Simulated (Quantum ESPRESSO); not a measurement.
# CaF2 (Fm-3m): a volume series of phonon spectra, part 4 of 8

Wanted: mode Grüneisen parameters of CaF2 and a free-energy fit over volumes.

Experimental results on record:
- heat capacity C_P per formula unit 68.7 J/mol/K near room temperature (given in “High-Throughput Prediction of Finite-Temperature Properties using the Quasi-Harmonic Approximation”, 2016, arXiv:1603.06924)

Quantum ESPRESSO 7.5; DFT LDA, scalar-relativistic, plane waves, PseudoDojo norm-conserving pseudopotentials.

So far. Step 3 (Relaxation): After the last step pw.x solved the final cell once more on a basis chosen for it, which moves the energy without moving the atoms. Step 4 (Ground state at this cell): On a basis chosen for the relaxed cell the pressure is -0.01 GPa, small enough for phonons.

### 5. Born charges and dielectric tensor

In a polar crystal the Born charges and ε∞ give the long-range dipole term that a finite supercell misses. They are those of this k-mesh and were not tested on a denser one; where the gap is small they converge slowly, and the LO modes with them.

The input, ph.in:

```
phonons
&inputph
   prefix = 'x'
   outdir = './tmp'
   fildyn = 'x.dyn'
   tr2_ph = 1.0d-18
   epsil = .true.
/
0.000000000 0.000000000 0.000000000
```

The input, scf.in:

```
&control
   calculation = 'scf'
   prefix = 'x'
   outdir = './tmp'
   pseudo_dir = './pseudo'
   tprnfor = .true.
   tstress = .true.
/
&system
   ibrav = 0
   nat = 3
   ntyp = 2
   ecutwfc = 84.0
   occupations = 'fixed'
   nbnd = 14
/
&electrons
   conv_thr = 1.0d-12
   mixing_beta = 0.7
   electron_maxstep = 100
/
ATOMIC_SPECIES
 Ca     40.0780  Ca.upf
 F      18.9984  F.upf
CELL_PARAMETERS angstrom
     0.000000000    2.660207728    2.660207728
     2.660207728    0.000000000    2.660207728
     2.660207728    2.660207728    0.000000000
ATOMIC_POSITIONS crystal
 Ca     0.000000000   0.000000000   0.000000000
 F      0.250000000   0.250000000   0.250000000
 F      0.750000000   0.750000000   0.750000000
K_POINTS automatic
 8 8 8 0 0 0
```

On the command line:

```sh
OMP_NUM_THREADS=1 mpirun -n 4 ph.x -nk 4 -in ph.in > ph.out
```

Log:

```text
[banner, memory and clock lines left out]
Program PHONON v.7.5

     ./tmp/x.save/

     IMPORTANT: XC functional enforced from input :
     Exchange-correlation= PW
                           (   1   4   0   0   0   0   0)
     Any further DFT definition will be discarded
     Please, verify this is what you really want

     G-vector sticks info

     Reading collected, re-writing distributed wavefunctions in ./tmp/

     Number and degeneracy of irreps per q-point
       N         xq(1)         xq(2)         xq(3)   N irreps
       1   0.000000000   0.000000000   0.000000000       3
        3   3   3

     Calculation of q =    0.0000000   0.0000000   0.0000000

     phonons

     bravais-lattice index     =            0
     lattice parameter (alat)  =       7.1093  a.u.
     unit-cell volume          =     254.0816 (a.u.)^3
     number of atoms/cell      =            3
     number of atomic types    =            2
     kinetic-energy cut-off    =      84.0000  Ry
     charge density cut-off    =     336.0000  Ry
     convergence threshold     =      1.0E-18
     beta                      =       0.7000
     number of iterations used =            4
     Exchange-correlation= PW
                           (   1   4   0   0   0   0   0)

     celldm(1)=    7.10934  celldm(2)=    0.00000  celldm(3)=    0.00000
     celldm(4)=    0.00000  celldm(5)=    0.00000  celldm(6)=    0.00000

     crystal axes: (cart. coord. in units of alat)
               a(1) = (  0.0000  0.7071  0.7071 )
               a(2) = (  0.7071  0.0000  0.7071 )
               a(3) = (  0.7071  0.7071  0.0000 )

     reciprocal axes: (cart. coord. in units 2 pi/alat)
               b(1) = ( -0.7071  0.7071  0.7071 )
               b(2) = (  0.7071 -0.7071  0.7071 )
               b(3) = (  0.7071  0.7071 -0.7071 )

     Atoms inside the unit cell:

     Cartesian axes

     site n.  atom      mass           positions (alat units)
        1  Ca     40.0780   tau(    1) = (    0.00000    0.00000    0.00000  )
        2  F      18.9984   tau(    2) = (    0.35355    0.35355    0.35355  )
        3  F      18.9984   tau(    3) = (    1.06066    1.06066    1.06066  )

     Computing dynamical matrix for
                    q = (   0.0000000   0.0000000   0.0000000 )

     49 Sym.Ops. (with q -> -q+G )

     G cutoff =  430.1683  (  26469 G-vectors)     FFT grid: ( 45, 45, 45)
     number of k points=    29
                       cart. coord. in units 2pi/alat
        k(    1) = (   0.0000000   0.0000000   0.0000000), wk =   0.0039062
        k(    2) = (   0.0883883   0.0883883  -0.0883883), wk =   0.0312500
        k(    3) = (   0.1767767   0.1767767  -0.1767767), wk =   0.0312500
        k(    4) = (   0.2651650   0.2651650  -0.2651650), wk =   0.0312500
        k(    5) = (  -0.3535534  -0.3535534   0.3535534), wk =   0.0156250
        k(    6) = (   0.1767767   0.0000000   0.0000000), wk =   0.0234375
        k(    7) = (   0.2651650   0.0883883  -0.0883883), wk =   0.0937500
        k(    8) = (   0.3535534   0.1767767  -0.1767767), wk =   0.0937500
        k(    9) = (  -0.2651650  -0.4419417   0.4419417), wk =   0.0937500
        k(   10) = (  -0.1767767  -0.3535534   0.3535534), wk =   0.0937500
        k(   11) = (  -0.0883883  -0.2651650   0.2651650), wk =   0.0937500
        k(   12) = (   0.0000000  -0.1767767   0.1767767), wk =   0.0468750
        k(   13) = (   0.3535534   0.0000000   0.0000000), wk =   0.0234375
        k(   14) = (   0.4419417   0.0883883  -0.0883883), wk =   0.0937500
        k(   15) = (  -0.1767767  -0.5303301   0.5303301), wk =   0.0937500
        k(   16) = (  -0.0883883  -0.4419417   0.4419417), wk =   0.0937500
[...]
k(   22) = (   0.3535534   0.1767767   0.0000000), wk =   0.0937500
        k(   23) = (  -0.2651650  -0.4419417   0.6187184), wk =   0.1875000
        k(   24) = (  -0.1767767  -0.3535534   0.5303301), wk =   0.0937500
        k(   25) = (  -0.1767767  -0.5303301   0.7071068), wk =   0.0937500
        k(   26) = (  -0.0883883  -0.4419417   0.6187184), wk =   0.1875000
        k(   27) = (   0.0000000  -0.3535534   0.5303301), wk =   0.0937500
        k(   28) = (  -0.7071068   0.1767767  -0.0000000), wk =   0.0468750
        k(   29) = (  -0.7071068   0.3535534   0.0000000), wk =   0.0234375

     PseudoPot. # 1 for Ca read from file:
     ./pseudo/Ca.upf
     Pseudo is Norm-conserving + core correction, Zval = 10.0
     Using radial grid of 1724 points,  6 beta functions with:
                l(1) =   0
                l(2) =   0
                l(3) =   1
                l(4) =   1
                l(5) =   2
                l(6) =   2

     PseudoPot. # 2 for F  read from file:
     ./pseudo/F.upf
     Pseudo is Norm-conserving + core correction, Zval =  7.0
     Using radial grid of  824 points,  5 beta functions with:
                l(1) =   0
                l(2) =   0
                l(3) =   1
                l(4) =   1
                l(5) =   2

     Mode symmetry, O_h (m-3m)  point group:

     Electric field:
     Dielectric constant
     Born effective charges as d Force / d E

     Atomic displacements:
     There are    3 irreducible representations

     Representation     1      3 modes -  To be done

     Representation     2      3 modes -  To be done

     Representation     3      3 modes -  To be done

     Alpha used in Ewald sum =   2.8000

     Electric Fields Calculation

      thresh= 1.000E-02 alpha_mix =  0.700 |ddv_scf|^2 =  2.110E-08

      thresh= 1.452E-05 alpha_mix =  0.700 |ddv_scf|^2 =  2.921E-09

      thresh= 5.405E-06 alpha_mix =  0.700 |ddv_scf|^2 =  4.220E-11

      thresh= 6.497E-07 alpha_mix =  0.700 |ddv_scf|^2 =  8.182E-13

      thresh= 9.046E-08 alpha_mix =  0.700 |ddv_scf|^2 =  1.549E-14

      thresh= 1.244E-08 alpha_mix =  0.700 |ddv_scf|^2 =  3.282E-17

      thresh= 5.728E-10 alpha_mix =  0.700 |ddv_scf|^2 =  1.496E-18

      thresh= 1.223E-10 alpha_mix =  0.700 |ddv_scf|^2 =  8.366E-21

     End of electric fields calculation

          Dielectric constant in cartesian axis

          (       2.364573993      -0.000000000      -0.000000000 )
          (       0.000000000       2.364573993       0.000000000 )
          (       0.000000000      -0.000000000       2.364573993 )

          Effective charges (d Force / dE) in cartesian axis without acoustic sum rule applied (asr)

           atom    1  Ca    Mean Z*:        2.38210
      Ex  (        2.38210       -0.00000        0.00000 )
      Ey  (       -0.00000        2.38210        0.00000 )
      Ez  (        0.00000       -0.00000        2.38210 )
           atom    2  F     Mean Z*:       -1.19083
      Ex  (       -1.19083       -0.00000        0.00000 )
      Ey  (       -0.00000       -1.19083        0.00000 )
      Ez  (        0.00000        0.00000       -1.19083 )
           atom    3  F     Mean Z*:       -1.19083
      Ex  (       -1.19083       -0.00000        0.00000 )
      Ey  (        0.00000       -1.19083       -0.00000 )
      Ez  (        0.00000        0.00000       -1.19083 )

          Effective charges Sum: Mean:        0.00045
              0.00045       -0.00000        0.00000
             -0.00000        0.00045        0.00000
              0.00000       -0.00000        0.00045

          Effective charges (d Force / dE) in cartesian axis with asr applied:
           atom    1  Ca    Mean Z*:        2.38195
      E*x (        2.38195        0.00000        0.00000 )
      E*y (       -0.00000        2.38195        0.00000 )
      E*z (       -0.00000       -0.00000        2.38195 )
           atom    2  F     Mean Z*:       -1.19098
      E*x (       -1.19098       -0.00000       -0.00000 )
      E*y (       -0.00000       -1.19098        0.00000 )
      E*z (        0.00000        0.00000       -1.19098 )
           atom    3  F     Mean Z*:       -1.19098
      E*x (       -1.19098       -0.00000        0.00000 )
      E*y (        0.00000       -1.19098       -0.00000 )
      E*z (       -0.00000       -0.00000       -1.19098 )

     Representation #   1 modes #   1   2   3

     Self-consistent Calculation

      thresh= 1.000E-02 alpha_mix =  0.700 |ddv_scf|^2 =  9.053E-07

      thresh= 9.515E-05 alpha_mix =  0.700 |ddv_scf|^2 =  5.997E-09

      thresh= 7.744E-06 alpha_mix =  0.700 |ddv_scf|^2 =  2.561E-11

      thresh= 5.061E-07 alpha_mix =  0.700 |ddv_scf|^2 =  3.070E-13

      thresh= 5.541E-08 alpha_mix =  0.700 |ddv_scf|^2 =  2.360E-16

      thresh= 1.536E-09 alpha_mix =  0.700 |ddv_scf|^2 =  9.072E-18

      thresh= 3.012E-10 alpha_mix =  0.700 |ddv_scf|^2 =  2.817E-20

     End of self-consistent calculation

     Convergence has been achieved

     Representation #   2 modes #   4   5   6

     Self-consistent Calculation

      thresh= 1.000E-02 alpha_mix =  0.700 |ddv_scf|^2 =  4.943E-07

[...]
thresh= 2.923E-10 alpha_mix =  0.700 |ddv_scf|^2 =  5.986E-20

     End of self-consistent calculation

     Convergence has been achieved

     Representation #   3 modes #   7   8   9

     Self-consistent Calculation

      thresh= 1.000E-02 alpha_mix =  0.700 |ddv_scf|^2 =  8.707E-07

      thresh= 9.331E-05 alpha_mix =  0.700 |ddv_scf|^2 =  1.119E-07

      thresh= 3.345E-05 alpha_mix =  0.700 |ddv_scf|^2 =  8.976E-10

      thresh= 2.996E-06 alpha_mix =  0.700 |ddv_scf|^2 =  3.576E-12

      thresh= 1.891E-07 alpha_mix =  0.700 |ddv_scf|^2 =  1.043E-14

      thresh= 1.021E-08 alpha_mix =  0.700 |ddv_scf|^2 =  1.148E-16

      thresh= 1.071E-09 alpha_mix =  0.700 |ddv_scf|^2 =  3.173E-19

     End of self-consistent calculation

     Convergence has been achieved

     Number of q in the star =    1
     List of q in the star:
          1   0.000000000   0.000000000   0.000000000

          Dielectric constant in cartesian axis

          (       2.364573993      -0.000000000      -0.000000000 )
          (       0.000000000       2.364573993       0.000000000 )
          (       0.000000000      -0.000000000       2.364573993 )

          Effective charges (d Force / dE) in cartesian axis without acoustic sum rule applied (asr)

           atom    1  Ca    Mean Z*:        2.38210
      Ex  (        2.38210       -0.00000        0.00000 )
      Ey  (       -0.00000        2.38210        0.00000 )
      Ez  (        0.00000       -0.00000        2.38210 )
           atom    2  F     Mean Z*:       -1.19083
      Ex  (       -1.19083       -0.00000        0.00000 )
      Ey  (       -0.00000       -1.19083        0.00000 )
      Ez  (        0.00000        0.00000       -1.19083 )
           atom    3  F     Mean Z*:       -1.19083
      Ex  (       -1.19083       -0.00000        0.00000 )
      Ey  (        0.00000       -1.19083       -0.00000 )
      Ez  (        0.00000        0.00000       -1.19083 )

          Effective charges Sum: Mean:        0.00045
              0.00045       -0.00000        0.00000
             -0.00000        0.00045        0.00000
              0.00000       -0.00000        0.00045

          Effective charges (d Force / dE) in cartesian axis with asr applied:
           atom    1  Ca    Mean Z*:        2.38195
      E*x (        2.38195        0.00000        0.00000 )
      E*y (       -0.00000        2.38195        0.00000 )
      E*z (       -0.00000       -0.00000        2.38195 )
           atom    2  F     Mean Z*:       -1.19098
      E*x (       -1.19098       -0.00000       -0.00000 )
      E*y (       -0.00000       -1.19098        0.00000 )
      E*z (        0.00000        0.00000       -1.19098 )
           atom    3  F     Mean Z*:       -1.19098
      E*x (       -1.19098       -0.00000        0.00000 )
      E*y (        0.00000       -1.19098       -0.00000 )
      E*z (       -0.00000       -0.00000       -1.19098 )

     Diagonalizing the dynamical matrix

     q = (    0.000000000   0.000000000   0.000000000 )

 **************************************************************************
     freq (    1) =      -0.089897 [THz] =      -2.998651 [cm-1]
     freq (    2) =      -0.089897 [THz] =      -2.998651 [cm-1]
     freq (    3) =      -0.089897 [THz] =      -2.998651 [cm-1]
     freq (    4) =       8.358760 [THz] =     278.818222 [cm-1]
     freq (    5) =       8.358760 [THz] =     278.818222 [cm-1]
     freq (    6) =       8.358760 [THz] =     278.818222 [cm-1]
     freq (    7) =      10.179898 [THz] =     339.564834 [cm-1]
     freq (    8) =      10.179898 [THz] =     339.564834 [cm-1]
     freq (    9) =      10.179898 [THz] =     339.564834 [cm-1]
 **************************************************************************

     Mode symmetry, O_h (m-3m)  point group:

     freq (   1-   3) =         -3.0  [cm-1]   --> T_1u G_15  G_4- I
     freq (   4-   6) =        278.8  [cm-1]   --> T_1u G_15  G_4- I
     freq (   7-   9) =        339.6  [cm-1]   --> T_2g G_25' G_5+ R
```

Run time: 4.3 min. Hardware: 4 MPI ranks of Arm Neoverse V1, shared host; 17 min of CPU time.

ε∞:

```
2.36 0.00 0.00
0.00 2.36 0.00
0.00 0.00 2.36
```

Born charge (rows field, columns displacement), before the sum rule (e), principal values of the symmetric part by kind of site:

| atom | atoms with these values | low | middle | high | mean |
| --- | --- | --- | --- | --- | --- |
| Ca1 | 1 | 2.38 | 2.38 | 2.38 | 2.38 |
| F2 | 2 | -1.19 | -1.19 | -1.19 | -1.19 |

In full for Ca1:

```
2.38 0.00 0.00
0.00 2.38 0.00
0.00 0.00 2.38
```

The Born charges sum to zero within 4.4e-4 e; the rest is removed before use. Acoustic frequencies in this log differ from zero by the error of the sum rule, which ph.x does not impose.

(Continued in part 5 of 8.)

[Logs are printed without paths, hosts, clocks, repeated set-up lines and the standing remarks that a program may print on its own settings, such as how far it seeks lower states.]

[Hosts, paths, dates, database ids (printed as entryN), source tags and the programs' standing remarks are cut or masked in the printed files.]

[A step with changed settings may run another functional than the one named; its input shows which.]

[Of the runs on displaced cells, only some may be shown.]
